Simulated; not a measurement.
# FeClO: muon sites and local fields

Wanted: stable muon positions in FeClO, their energies and the fields they feel. The muon is a hydrogen atom in the runs.

Program: an electronic-structure code. Level of theory: DFT, PBE+U, plane-wave PAW, PAW set soft_2, collinear spin, scalar-relativistic. Results are calculated unless marked as measured.

The database entry behind the starting cell differs from later determinations by our own check (an axis about 3.3 % short against later determinations), so it need not match the best structure at ambient conditions.

**1. The structure**

It takes space group Pmmn (No. 59, orthorhombic). Conventional cell: a = 3.300 Å, b = 3.750 Å, c = 7.650 Å, α = 90.00°, β = 90.00°, γ = 90.00°. Nearest to Fe lie 4 O at 1.88 to 2.15 Å and 2 Cl at 2.29 Å. Cl has 2 Fe at 2.29 Å nearest. Nearest to O lie 4 Fe at 1.88 to 2.15 Å. Farther neighbours and most contacts between anions are not listed.

The magnetic order is assumed, not searched for: a collinear antiferromagnetic pattern that fits the cell.

**2. The host**

The host is run first, to get the moments from which the muon runs start.

input.yaml

```yaml
crystal:
  lattice:
    - [-6.6, 0.0, 0.0]
    - [0.0, 7.5, 0.0]
    - [3.3, -3.75, -7.65]
  atoms:
    - { symbol: Fe, position: [0.7985, 0.5485, 0.097], spin: 5.0 }
    - { symbol: Fe, position: [0.7985, 0.0485, 0.097], spin: -5.0 }
    - { symbol: Fe, position: [0.2985, 0.5485, 0.097], spin: 5.0 }
    - { symbol: Fe, position: [0.2985, 0.0485, 0.097], spin: -5.0 }
    - { symbol: Fe, position: [0.4515, 0.2015, 0.903], spin: 5.0 }
    - { symbol: Fe, position: [0.4515, 0.7015, 0.903], spin: -5.0 }
    - { symbol: Fe, position: [0.9515, 0.2015, 0.903], spin: 5.0 }
    - { symbol: Fe, position: [0.9515, 0.7015, 0.903], spin: -5.0 }
    - { symbol: Cl, position: [0.1525, 0.6525, 0.305] }
    - { symbol: Cl, position: [0.1525, 0.1525, 0.305] }
    - { symbol: Cl, position: [0.6525, 0.6525, 0.305] }
    - { symbol: Cl, position: [0.6525, 0.1525, 0.305] }
    - { symbol: Cl, position: [0.0975, 0.0975, 0.695] }
    - { symbol: Cl, position: [0.0975, 0.5975, 0.695] }
    - { symbol: Cl, position: [0.5975, 0.0975, 0.695] }
    - { symbol: Cl, position: [0.5975, 0.5975, 0.695] }
    - { symbol: O, position: [0.4585, 0.9585, 0.917] }
    - { symbol: O, position: [0.4585, 0.4585, 0.917] }
    - { symbol: O, position: [0.9585, 0.9585, 0.917] }
    - { symbol: O, position: [0.9585, 0.4585, 0.917] }
    - { symbol: O, position: [0.7915, 0.7915, 0.083] }
    - { symbol: O, position: [0.7915, 0.2915, 0.083] }
    - { symbol: O, position: [0.2915, 0.7915, 0.083] }
    - { symbol: O, position: [0.2915, 0.2915, 0.083] }
magnetization:
  spin_polarized: true
kpoints:
  mp_grid: { grid: [2, 2, 2] }
scf:
  lower_state_search: "off"
  occupations: { method: fermi_dirac, width: 0.05 }
hamiltonian:
  xc: pbe
  hubbard: [{ species: Fe, l: d, u_eff: 4 }]
output:
  efg:
    contact_densities: true
    quadrupole_moments_barn: { Cl: -0.08112, O: -0.02558 }
  forces: true
```

Started as:

```
dft run input.yaml --threads 4 --pin off --max-ram 8192MiB --backend cpu --events-out ev --progress --plain --runs-dir out
```

Numbers of over 12 decimals in the logs are rounded to 6 here.

Output:

```text
[...]
Engine: dft, aarch64-unknown-linux-gnu
Pseudopotentials: kind: paw
Pseudopotential: Fe, paw, valence charge 16, recommended cutoff 420 eV (normal), Fe.paw
Pseudopotential: Cl, paw, valence charge 7, recommended cutoff 420 eV (normal), Cl.paw
Pseudopotential: O, paw, valence charge 6, recommended cutoff 420 eV (normal), O.paw
Functional definition: PBE
  parameter kappa = 0.804
  parameter beta = 0.066725
  exchange = pbe_x(kappa = kappa, mu = beta*pi^2/3)
  correlation = pbe_c(beta = beta)
Crystal: 24 atoms, lattice volume = 378.675 Å³
Basis set: ecut = 420 eV, 7407 PW (Γ), exchange–correlation on 90×108×128 points (8 copies of the dense FFT grid, shifted against one another)
Bands: 164, of which v1, the nominal top of the filled ones, is band 116 counted from 1 (115 counted from 0)
Symmetry: 8 space group operations
[...]
atom   6  Fe     0.00000000    -0.06063674     0.68497753
  atom   7  Fe     0.00000000    -0.06063674     0.68497753
  atom   8  Fe     0.00000000    -0.06063674     0.68497753
[...]
atom  21  O     -0.00000000    -0.14978556     1.20703699
  atom  22  O      0.00000000    -0.14978556     1.20703699
  atom  23  O     -0.00000000    -0.14978556     1.20703699
  atom  24  O      0.00000000    -0.14978556     1.20703699
  max |Σ_I F_I| component: 8.88e-16 eV/Å
--- PAW observables at the nuclei: V_zz in 10²¹ V/m², potentials from the cell's mean, atoms counted from 1 ---
[...]
atom   7  Fe V_zz =    -9.825315   η = 0.2460   by run symmetry: allowed
            electrostatic potential = -3199.164593 V   contact ρ = 100571.278562 e/Å³   contact ρ_s (e/Å³): all electrons -3.577941, valence +6.294554
  atom   8  Fe V_zz =    -9.825315   η = 0.2460   by run symmetry: allowed
            electrostatic potential = -3199.164593 V   contact ρ = 100571.278562 e/Å³   contact ρ_s (e/Å³): all electrons +3.577941, valence -6.294554
[...]
Occupation matrices written to <dir>
[key lines of the parts left out:]
SCF converged after 14 iterations
Magnetization: 0.0000 μB (116.0000 up, 116.0000 down)
Free energy (F): -49006.538048 eV
Fermi energy:    6.788686 eV
```

It took 15 s on 4 threads of Arm Neoverse V2, shared host; peak memory 1.8 GiB; 54 s of CPU time.

The magnetic ions carry 3.68 μB in their spheres.

The cell carries a net spin moment of 0.00 μB and an absolute one of 36.48 μB, so the moments cancel. The largest force, 1.64 eV/Å, shows that the atoms would still move at this level, mesh and basis.

**3. Start at (0.362, 0.460, 0.410), cell charge +1**

The muon is put into a void, 2.26 Å from the nearest atom. The cell has one electron fewer, as for a bare positive muon.

Edit input.yaml of step 2 so:

```diff
@@ -6,10 +6,10 @@
   atoms:
-    - { symbol: Fe, position: [0.7985, 0.5485, 0.097], spin: 5.0 }
-    - { symbol: Fe, position: [0.7985, 0.0485, 0.097], spin: -5.0 }
-    - { symbol: Fe, position: [0.2985, 0.5485, 0.097], spin: 5.0 }
-    - { symbol: Fe, position: [0.2985, 0.0485, 0.097], spin: -5.0 }
-    - { symbol: Fe, position: [0.4515, 0.2015, 0.903], spin: 5.0 }
-    - { symbol: Fe, position: [0.4515, 0.7015, 0.903], spin: -5.0 }
-    - { symbol: Fe, position: [0.9515, 0.2015, 0.903], spin: 5.0 }
-    - { symbol: Fe, position: [0.9515, 0.7015, 0.903], spin: -5.0 }
+    - { symbol: Fe, position: [0.7985, 0.5485, 0.097], spin: 3.7 }
+    - { symbol: Fe, position: [0.7985, 0.0485, 0.097], spin: -3.7 }
+    - { symbol: Fe, position: [0.2985, 0.5485, 0.097], spin: 3.7 }
+    - { symbol: Fe, position: [0.2985, 0.0485, 0.097], spin: -3.7 }
+    - { symbol: Fe, position: [0.4515, 0.2015, 0.903], spin: 3.7 }
+    - { symbol: Fe, position: [0.4515, 0.7015, 0.903], spin: -3.7 }
+    - { symbol: Fe, position: [0.9515, 0.2015, 0.903], spin: 3.7 }
+    - { symbol: Fe, position: [0.9515, 0.7015, 0.903], spin: -3.7 }
     - { symbol: Cl, position: [0.1525, 0.6525, 0.305] }
@@ -30,4 +30,6 @@
     - { symbol: O, position: [0.2915, 0.2915, 0.083] }
+    - { symbol: H, position: [0.36215, 0.45986, 0.41002] }
 magnetization:
   spin_polarized: true
+total_charge: 1
 kpoints:
@@ -45 +47,5 @@
   forces: true
+# [... lines on directions and stored grids left out ...]
+relax:
+  f_tol: 0.03
+  max_steps: 35
```

Output:

```text
[...]
Crystal: 25 atoms, lattice volume = 378.675 Å³
Basis set: ecut = 420 eV, 7407 PW (Γ), exchange–correlation on 90×108×128 points (8 copies of the dense FFT grid, shifted against one another)
Bands: 157, of which v1, the nominal top of the filled ones, is band 116 counted from 1 (115 counted from 0)
Symmetry: 1 space group operations
[...]
k-points: 8
[...]
Starting moments: Σ|m| = 29.6 μB on 8 of 25 sites
Starting magnetic order: compensated ferrimagnet; no operation exchanges its spin sublattices
[...]
SCF iter   1: F=—  HF=-49047.162997 eV  |F-HF|=—  |Δ(HF+E_count)|=         —  Δρ=1.81e-1 (↑1.81e-1 ↓1.81e-1)  dr2=6.23e2  dr2_m=2.58e1  M=-0.049 μB ∫|m|=15.692 μB  β_m=0.30  ethr=3.10e-3  ⟨swp⟩=6.0  Hψ=9368  notcnv=0  defer=144
[...]
spin=Collinear: Kerker preconditioning applied to the charge; magnetization (m = ρ↑ − ρ↓) channel mixes plain (no charge-response kernel on spin).
SCF iter   2: F=—  HF=-49037.145009 eV  |F-HF|=—  |Δ(HF+E_count)|=    1.00e1  Δρ=9.65e-2 (↑9.65e-2 ↓9.64e-2)  dr2=6.83e1  dr2_m=1.13e1  M=0.000 μB ∫|m|=37.272 μB  β_m=0.30  ethr=3.10e-3  ⟨swp⟩=4.0  Hψ=6321  notcnv=0  defer=320
[...]
spin-set hold released at iteration 2 (the charge has settled, or the pull on large starting moments outlasts its swing): the magnetisation degrees of freedom join the quasi-Newton model from the next iteration; the mixer history was flushed
SCF iter   3: F=—  HF=-49025.008738 eV  |F-HF|=—  |Δ(HF+E_count)|=    1.21e1  Δρ=4.23e-2 (↑4.22e-2 ↓4.23e-2)  dr2=6.54e0  dr2_m=4.54e0  M=-0.000 μB ∫|m|=35.589 μB  β_m=0.37  ethr=3.10e-3  ⟨swp⟩=3.1  Hψ=5159  notcnv=0  defer=452
[...]
SCF iter  13: F=-49027.131420 eV  HF=-49027.131423 eV  |F-HF|=3.16e-6  |Δ(HF+E_count)|=   2.41e-6  Δρ=2.34e-5 (↑2.34e-5 ↓2.20e-5)  dr2=5.81e-6  dr2_m=3.06e-7  M=-0.000 μB ∫|m|=36.422 μB  ethr=9.70e-9  ⟨swp⟩=7.8  Hψ=17071  notcnv=0
SCF 1 converged in 13 iterations: F = -49027.131420 eV  dr2 = 5.81e-6
[...]
relax step   1: F+E_penalty+E_count = -49027.13141989 eV  Δ(F+E_penalty+E_count) = +0.000e0 eV  max|allowed force component| = 2.842e0 eV/Å  Δτ_max = 0.0000 Å  (13 SCF iters, dr2 threshold 2.25e-5 eV, accepted)
[...]
relax step   2: F+E_penalty+E_count = -49030.18796577 eV  Δ(F+E_penalty+E_count) = -3.057e0 eV  max|allowed force component| = 1.582e0 eV/Å  Δτ_max = 0.1975 Å  (7 SCF iters, dr2 threshold 1.00e-4 eV, accepted)
[...]
Free energy (F): -49033.424758 eV
[...]
Internal energy: -49033.424758 eV  (E = F + TS)
E sigma→0 (E₀):  -49033.424758 eV
Entropy (-TS):   -0.000000 eV (-0.000 meV/atom)
Fermi energy:    7.078822 eV
[...]
--- Forces (eV/Å), atoms counted from 1 ---
  atom   1  Fe     0.00130967     0.00320056     0.00394395
  atom   2  Fe    -0.00214293     0.00106856    -0.00173558
  atom   3  Fe    -0.00879232     0.00365389     0.00498892
  atom   4  Fe    -0.00086560     0.00340893    -0.00220552
  atom   5  Fe    -0.00082044     0.00348808    -0.00005753
  atom   6  Fe     0.00432436    -0.00349495    -0.00313305
  atom   7  Fe    -0.00183865    -0.00060440    -0.00030911
  atom   8  Fe    -0.00017803    -0.00154339    -0.00657513
[...]
atom  22  O     -0.00260384    -0.00196324    -0.00112681
  atom  23  O     -0.00408426    -0.00637199    -0.00034522
  atom  24  O      0.00233211    -0.00090841    -0.00189236
  atom  25  H     -0.00190666     0.00567695     0.00201620
  max |Σ_I F_I| component: 1.33e-4 eV/Å
[...]
atom   5  Fe V_zz =    -3.516896   η = 0.1696   by run symmetry: allowed
[...]
atom   7  Fe V_zz =    -4.325447   η = 0.2023   by run symmetry: allowed
[...]
--- Band table (eV; the first three rows and the last of 16) ---
[...]
Occupation matrices written to <dir>
--- Relaxed structure (14 steps of the walk, 13 accepted, 0 SCFs on fresh bases) ---
  F+E_penalty+E_count = -49033.42475774 eV   max|allowed force component| = 1.058e-2 eV/Å
  atoms:
    - { symbol: Fe, position: [0.805719, 0.556119, 0.117747] }
    - { symbol: Fe, position: [0.811220, 0.061227, 0.121957] }
    - { symbol: Fe, position: [0.324444, 0.556143, 0.117820] }
    - { symbol: Fe, position: [0.323240, 0.061191, 0.121953] }
    - { symbol: Fe, position: [0.441068, 0.183548, 0.869648] }
    - { symbol: Fe, position: [0.444171, 0.689221, 0.875622] }
    - { symbol: Fe, position: [0.944761, 0.189159, 0.877039] }
    - { symbol: Fe, position: [0.949839, 0.694976, 0.887063] }
    - { symbol: Cl, position: [0.187523, 0.640376, 0.362188] }
    - { symbol: Cl, position: [0.183685, 0.211734, 0.354593] }
    - { symbol: Cl, position: [0.679026, 0.670611, 0.345125] }
    - { symbol: Cl, position: [0.679670, 0.170408, 0.346620] }
    - { symbol: Cl, position: [0.081155, 0.078258, 0.652140] }
    - { symbol: Cl, position: [0.082635, 0.581348, 0.661891] }
    - { symbol: Cl, position: [0.583642, 0.078192, 0.652132] }
    - { symbol: Cl, position: [0.591878, 0.581174, 0.661913] }
    - { symbol: O, position: [0.480495, 0.974935, 0.948515] }
    - { symbol: O, position: [0.479439, 0.475410, 0.946458] }
    - { symbol: O, position: [0.985117, 0.981346, 0.957726] }
    - { symbol: O, position: [0.986573, 0.480661, 0.960714] }
    - { symbol: O, position: [0.787586, 0.777907, 0.059239] }
    - { symbol: O, position: [0.777692, 0.272458, 0.048468] }
    - { symbol: O, position: [0.284158, 0.777915, 0.059271] }
    - { symbol: O, position: [0.283282, 0.272454, 0.048473] }
    - { symbol: H, position: [0.184130, 0.443088, 0.355703] }
[key lines of the parts left out:]
SCF converged after 7 iterations
Magnetization: -0.0000 μB (116.0000 up, 116.0000 down)
```

The job ended after 4.5 min (4 threads; peak memory 2 GiB; 18 min of CPU time).

Step by step:

```csv
step,energy less that of the first step (eV),largest force component (eV/Å)
1,0.0000,2.8423
2,-3.0565,1.5819
3,-4.9573,0.7510
4,-5.3981,1.1179
5,-6.0137,0.6042
6,-6.1910,0.5412
7,-6.2587,0.4217
8,-6.2764,0.4982
9,-6.2872,0.2339
10,-6.2913,0.0817
11,-6.2907,0.1313
12,-6.2930,0.0120
13,-6.2932,0.0199
14,-6.2933,0.0106
```

Relaxation step 11 was tried and not accepted.

The atoms that moved most (Å):

```csv
atom,dx,dy,dz,length
H25,0.996,0.078,0.416,1.082
Cl9,-0.042,-0.305,-0.437,0.535
Cl10,-0.042,0.258,-0.379,0.461
O20,-0.041,0.002,-0.334,0.337
Cl15,-0.050,0.016,0.328,0.332
Cl13,-0.034,0.016,0.328,0.330
Cl12,-0.042,-0.022,-0.318,0.322
O19,-0.041,0.019,-0.312,0.315
```

Final coordinates:

```
Fe Cl O H
1.0
    -6.60000    0.00000    0.00000
     0.00000    7.50000    0.00000
     3.30000   -3.75000   -7.65000
Fe Cl O H
8 8 8 1
Cartesian
  -4.9292 3.7293 -0.9008
  -4.9516 0.0019 -0.9330
  -1.7525 3.7292 -0.9013
  -1.7309 0.0016 -0.9329
  -0.0412 -1.8846 -6.6528
  -0.0420 1.8856 -6.6985
  -3.3412 -1.8702 -6.7094
  -3.3416 1.8858 -6.7860
  -0.0424 3.4446 -2.7707
  -0.0422 0.2583 -2.7126
  -3.3427 3.7354 -2.6402
  -3.3420 -0.0218 -2.6516
  1.6164 -1.8586 -4.9889
  1.6388 1.8780 -5.0635
  -1.7000 -1.8591 -4.9888
  -1.7221 1.8766 -5.0636
  -0.0412 3.7551 -7.2561
  -0.0410 0.0164 -7.2404
  -3.3413 3.7686 -7.3266
  -3.3410 0.0023 -7.3495
  -5.0026 5.6122 -0.4532
  -4.9728 1.8617 -0.3708
  -1.6799 5.6121 -0.4534
  -1.7097 1.8616 -0.3708
  -0.0414 1.9893 -2.7211
```

Nearest to the muon at the end: Cl 1.46 Å, Cl 1.73 Å, Cl 2.88 Å, O 2.89 Å, Cl 2.89 Å, O 2.89 Å. Contact field -0.002 T.

Local field by direction of the up moments, on the Cartesian axes of the input's lattice (dipolar tensor of the spin density, contact field, Lorentz field 0.000 T):

```csv
moments along,dipolar field (T),|B| (T),precession (MHz)
x,"0.027, 0.000, 0.000",0.025,3.4
y,"0.000, -0.092, 0.512",0.521,70.6
z,"0.000, 0.512, 0.066",0.516,70.0
```

The relaxation ends 252 meV an atom lower, with a largest force component of 0.011 eV/Å.

**4. Start at (0.214, 0.755, 0.478), cell charge +1**

The muon is put 1.34 Å from its nearest atom, a rough guess at a bonding site. The cell has one electron fewer, as for a bare positive muon.

Edit input.yaml of step 3 so:

```diff
@@ -30,3 +30,3 @@
     - { symbol: O, position: [0.2915, 0.2915, 0.083] }
-    - { symbol: H, position: [0.36215, 0.45986, 0.41002] }
+    - { symbol: H, position: [0.21387, 0.75494, 0.47831] }
 magnetization:
```

Output:

```text
[...]
Crystal: 25 atoms, lattice volume = 378.675 Å³
Basis set: ecut = 420 eV, 7407 PW (Γ), exchange–correlation on 90×108×128 points (8 copies of the dense FFT grid, shifted against one another)
Bands: 157, of which v1, the nominal top of the filled ones, is band 116 counted from 1 (115 counted from 0)
Symmetry: 1 space group operations
[...]
k-points: 8
[...]
Starting moments: Σ|m| = 29.6 μB on 8 of 25 sites
[...]
SCF iter   1: F=—  HF=-49047.756253 eV  |F-HF|=—  |Δ(HF+E_count)|=         —  Δρ=1.79e-1 (↑1.77e-1 ↓1.79e-1)  dr2=6.00e2  dr2_m=2.44e1  M=0.087 μB ∫|m|=16.038 μB  β_m=0.30  ethr=3.10e-3  ⟨swp⟩=5.8  Hψ=9305  notcnv=0  defer=189
[...]
- { symbol: Fe, position: [0.942197, 0.688277, 0.880281] }
    - { symbol: Cl, position: [0.169897, 0.669108, 0.372769] }
    - { symbol: Cl, position: [0.178655, 0.169875, 0.345086] }
    - { symbol: Cl, position: [0.662591, 0.663449, 0.342412] }
    - { symbol: Cl, position: [0.676090, 0.168555, 0.344505] }
    - { symbol: Cl, position: [0.084127, 0.072715, 0.644021] }
    - { symbol: Cl, position: [0.077013, 0.567207, 0.656369] }
    - { symbol: Cl, position: [0.588931, 0.079905, 0.653705] }
    - { symbol: Cl, position: [0.583406, 0.573547, 0.655290] }
    - { symbol: O, position: [0.478121, 0.971782, 0.946274] }
    - { symbol: O, position: [0.476396, 0.470115, 0.943252] }
    - { symbol: O, position: [0.978718, 0.973675, 0.950668] }
    - { symbol: O, position: [0.984681, 0.478708, 0.962231] }
    - { symbol: O, position: [0.778780, 0.771278, 0.053159] }
    - { symbol: O, position: [0.778990, 0.270759, 0.051095] }
    - { symbol: O, position: [0.279730, 0.771261, 0.049783] }
    - { symbol: O, position: [0.277435, 0.268283, 0.044888] }
    - { symbol: H, position: [0.134197, 0.848864, 0.481260] }
[key lines of the parts left out:]
SCF converged after 9 iterations
Magnetization: -0.0000 μB (116.0000 up, 116.0000 down)
Free energy (F): -49033.296508 eV
Fermi energy:    7.061899 eV
```

Elapsed: 3.9 min, on 4 threads; peak memory 2.1 GiB.

Step by step:

```csv
step,energy less that of the first step (eV),largest force component (eV/Å)
1,0.0000,3.0944
2,-3.0200,1.4748
3,-4.4743,0.7132
4,-4.7034,0.7679
5,-4.7864,0.6174
6,-4.8395,0.4532
7,-4.8581,0.0590
8,-4.8581,0.0589
9,-4.8613,0.0603
10,-4.8647,0.1173
11,-4.8671,0.0492
12,-4.8675,0.0299
```

The atoms that moved most (Å):

```csv
atom,dx,dy,dz,length
H25,0.536,0.693,-0.023,0.876
Cl9,0.109,-0.130,-0.518,0.545
Cl13,-0.080,0.005,0.390,0.398
O20,-0.024,-0.018,-0.346,0.347
Cl15,-0.080,0.023,0.316,0.327
Cl10,-0.040,-0.020,-0.307,0.310
Cl16,-0.038,-0.031,0.304,0.308
Cl14,0.008,-0.082,0.296,0.307
```

The relaxed structure:

```xyz
25
Lattice="-6.6000 0.0000 0.0000 0.0000 7.5000 0.0000 3.3000 -3.7500 -7.6500" Properties=species:S:1:pos:R:3 pbc="T T T"
Fe   -4.9032    3.7233   -0.9062
Fe   -4.9721   -0.0366   -0.9590
Fe   -1.7538    3.7289   -0.8361
Fe   -1.6886   -0.0264   -0.9363
Fe   -0.0658   -1.9204   -6.6759
Fe   -0.0289    1.8832   -6.6673
Fe   -3.3072   -1.8999   -6.7438
Fe   -3.3136    1.8610   -6.7342
Cl    0.1088    3.6204   -2.8517
Cl   -0.0403   -0.0200   -2.6399
Cl   -3.2431    3.6918   -2.6194
Cl   -3.3253   -0.0277   -2.6355
Cl    1.5700   -1.8697   -4.9268
Cl    1.6577    1.7927   -5.0212
Cl   -1.7297   -1.8521   -5.0008
Cl   -1.6880    1.8443   -5.0130
O    -0.0329    3.7398   -7.2390
O    -0.0315   -0.0113   -7.2159
O    -3.3223    3.7376   -7.2726
O    -3.3235   -0.0181   -7.3611
O    -4.9645    5.5852   -0.4067
O    -4.9727    1.8391   -0.3909
O    -1.6819    5.5978   -0.3808
O    -1.6829    1.8438   -0.3434
H     0.7025    4.5618   -3.6816
```

Nearest to the muon at the end: Cl 1.39 Å, Cl 1.86 Å, Cl 2.97 Å, Cl 2.99 Å, Fe 3.07 Å, Cl 3.19 Å. Contact field 0.123 T.

Local field by direction of the up moments, on the Cartesian axes of the input's lattice (dipolar tensor of the spin density, contact field, Lorentz field 0.000 T):

```csv
moments along,dipolar field (T),|B| (T),precession (MHz)
x,"0.026, 0.002, 0.051",0.157,21.2
y,"0.002, -0.342, -0.614",0.652,88.3
z,"0.051, -0.614, 0.316",0.756,102.5
```

The relaxation ends 195 meV an atom lower, with a largest force component of 0.030 eV/Å.

(Part 1 of 2 ends here.)

[Logs are printed without paths, hosts, clocks, repeated set-up lines and the standing remarks that a program may print on its own settings, such as how far it seeks lower states.]

[Hosts, paths, dates, database ids (printed as entryN), source tags and the programs' standing remarks are cut or masked in the printed files.]
